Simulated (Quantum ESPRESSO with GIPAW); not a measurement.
# 17O assignment in SiO2 (Cristobalite high)

The values are calculated: DFT, PBEsol, plane-wave PAW (pslibrary 1.0.0 recipes), scalar-relativistic, GIPAW shieldings (Quantum ESPRESSO with GIPAW, a patched development version). Shieldings are without the macroscopic shape term, which is common to all sites.

```xyz
24
Lattice="7.1600 0.0000 0.0000 0.0000 7.1600 0.0000 0.0000 0.0000 7.1600" Properties=species:S:1:pos:R:3 pbc="T T T"
Si   -0.1431    3.7231    3.4369
Si    3.7231    3.4369   -0.1431
Si    3.4369   -0.1431    3.7231
Si    7.3031    7.3031    7.3031
Si    5.1587    5.5813    1.5787
Si    5.5813    1.5787    5.1587
Si    1.5787    5.1587    5.5813
Si    2.0013    2.0013    2.0013
O     1.1463    3.2486    2.5791
O     6.0137    6.8286    1.0009
O     2.4337    3.9114    6.1591
O     4.7263    0.3314    4.5809
O     3.2486    2.5791    1.1463
O     6.8286    1.0009    6.0137
O     3.9114    6.1591    2.4337
O     0.3314    4.5809    4.7263
O     2.5791    1.1463    3.2486
O     1.0009    6.0137    6.8286
O     6.1591    2.4337    3.9114
O     4.5809    4.7263    0.3314
O     6.0885    4.6515    2.5085
O     4.6515    2.5085    6.0885
O     2.5085    6.0885    4.6515
O     1.0715    1.0715    1.0715
```

The cell is an entry of the Crystallography Open Database; it need not be the form that is stable at ambient conditions. The coordinates shown are those after relaxation (atoms relaxed).

The O sites:

```tsv
site	atom no.	atoms in cell	site symmetry	surroundings	bonds (Å)
O(1)	9	12	1	bridging Si-O-Si, 147°	1.619
O(2)	21	4	3	bridging Si-O-Si, 180°	1.609
```

The lines, in order of position:

```tsv
line	σ_iso (ppm)	relative area	span (ppm)	skew
A	215.6	1	98.8	1.00
B	211.1	3	90.3	0.97
```

Q: Assign the lines to the sites.

By the calculation: A is O(2) (bridging Si-O-Si, 180°); B is O(1) (bridging Si-O-Si, 147°). The areas settle A and B, whose multiplicities are unique. O(2) lies on an axis of order three or more, which demands an axial or isotropic tensor.

Measured cost of this study's runs, whether or not they are used above (PBEsol, SiO2, 24 atoms, k-mesh 3×3×3, cutoff 55 Ry), all on 4 MPI ranks of Arm Neoverse N1, shared host:

| program | run | wall time |
| --- | --- | --- |
| Quantum ESPRESSO | SCF | 6.4 min |
| Quantum ESPRESSO's gipaw.x | NMR shieldings | 27 min |

Each time is that of one step. Some steps read the files of earlier runs, which need not all be listed here.

[Banner, clock, file and message-heading lines were taken out of the pw.x and gipaw.x logs.]

[Logs are printed without paths, hosts, clocks, repeated set-up lines and the standing remarks that a program may print on its own settings, such as how far it seeks lower states.]

[Hosts, paths, dates, database ids (printed as entryN), source tags and the programs' standing remarks are cut or masked in the printed files.]

[This study's Quantum ESPRESSO runs used a patched development version (8.0dev).]
